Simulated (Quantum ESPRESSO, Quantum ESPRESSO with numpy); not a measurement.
# RbBr: electron mobility, acoustic against temperature, fitted and tested on a withheld row

System: RbBr, 1 Rb and 1 Br in the cell, space group Pm-3m. Cell as run: a = 3.966, b = 3.966, c = 3.966 Å, angles 90.0, 90.0, 90.0°, 2 atoms. From the study “What limits the mobility in RbBr”.

Method: DFT LDA, scalar-relativistic, plane waves, PseudoDojo stringent norm-conserving pseudopotentials (Quantum ESPRESSO 7.5). Settings shared by all rows: cutoff 76 Ry, fixed occupations. The relaxation-time mobilities include in-scattering, computed again from the inputs after a first pass without it. The continuum model cannot tell whether a carrier traps itself on a few atoms, as holes do in many halides and oxides. Two models stand side by side: the polaron model dresses the carrier and counts polar modes alone, while the relaxation-time model keeps the bare mass and adds acoustic and impurity scattering, so their mobilities need not agree. Hellwarth's formula also reads low where kT is well under the phonon energy, by about 3kT/2ħω. These are closed-form models on parabolic, isotropic bands, good for trends.

Models at n = N_ionised = 1e16 cm^-3; no intervalley or optical deformation scattering.

The table, with one value held back:

| temperature (K) | electron mobility, acoustic (cm²/Vs) |
| --- | --- |
| 100 | 12300 |
| 150 | 6720 |
| 200 | 4370 |
| 300 | 2380 |
| 400 | ? |
| 500 | 1110 |
| 700 | 667 |

Q: Fit the rows given and predict the electron mobility, acoustic at temperature = 400 K.

**Law.** Phonon-limited mobilities often follow a power of the temperature over a limited range, a straight line of ln μ against ln T. Only rows from 200 K up are used. In symbols, ln μ = c0 + c1 ln T, with electron mobility, acoustic in cm²/Vs.

**Fit.** Least squares on 4 rows: the means are 5.94195 for ln T and 7.41807 for ln μ; the sums about the means are Sxx = 0.916402 and Sxy = -1.37396. So c1 = Sxy/Sxx = -1.4993 and c0 = 7.41807 − c1 × 5.94195 = 16.327.

| temperature (K) | ln T | ln μ | computed | fit | computed − fit |
| --- | --- | --- | --- | --- | --- |
| 200 | 5.2983 | 8.3825 | 4370 | 4373.2 | -3.2 |
| 300 | 5.7038 | 7.7749 | 2380 | 2381.0 | -1.0 |
| 500 | 6.2146 | 7.0121 | 1110 | 1107.0 | 3.0 |
| 700 | 6.5511 | 6.5028 | 667 | 668.4 | -1.4 |

The exponent is c1 = -1.5, so μ goes as T^-1.5 over this range. This recovers the T^(−3/2) law that the deformation-potential formula has built in.

**Prediction.** At temperature = 400 K, ln T = 5.9915, the fit gives ln μ = 7.3439, so the law predicts 1546.8 cm²/Vs. The computed value is 1540 cm²/Vs, 6.8 below the prediction (0.4 % of it). The row lies between fitted rows, so this is an interpolation.

Wall times in the study that this comes from, which may hold more runs than are used here (LDA, RbBr, 2 atoms, cutoff 76 Ry), on shared hosts:

| program | run | k-mesh | dense mesh | hardware | runs | wall time |
| --- | --- | --- | --- | --- | --- | --- |
| Quantum ESPRESSO's pw.x | SCF | 4×4×4 | – | 4 MPI ranks of Arm Neoverse V1 | 7 | 4.1 to 6.5 s each |
| Quantum ESPRESSO's pw.x | cell relaxation | 6×6×6 | – | 4 MPI ranks of Arm Neoverse V1 | 1 | 55 s |
| Quantum ESPRESSO's pw.x | SCF | 6×6×6 | – | 4 MPI ranks of Arm Neoverse V1 | 1 | 8 s |
| Quantum ESPRESSO's pw.x | states at fixed density | 16×16×16 | 16×16×16 | 4 MPI ranks of Arm Neoverse V1 | 1 | 38 s |
| Quantum ESPRESSO's pw.x | bands at fixed density | – | – | 4 MPI ranks of Arm Neoverse V1 | 8 | 1.5 to 44 s each |
| Quantum ESPRESSO's ph.x | phonons by linear response | 6×6×6 | – | 4 MPI ranks of Arm Neoverse V1 | 1 | 2.4 min |
| Quantum ESPRESSO's dynmat.x | zone-centre modes, IR and Raman | 6×6×6 | – | 1 thread of Arm Neoverse V1 | 2 | 0.46 s each |

Each time is that of one step. Some steps read the files of earlier runs, which need not all be listed here.

[Hosts, paths, dates, database ids (printed as entryN), source tags and the programs' standing remarks are cut or masked in the printed files.]
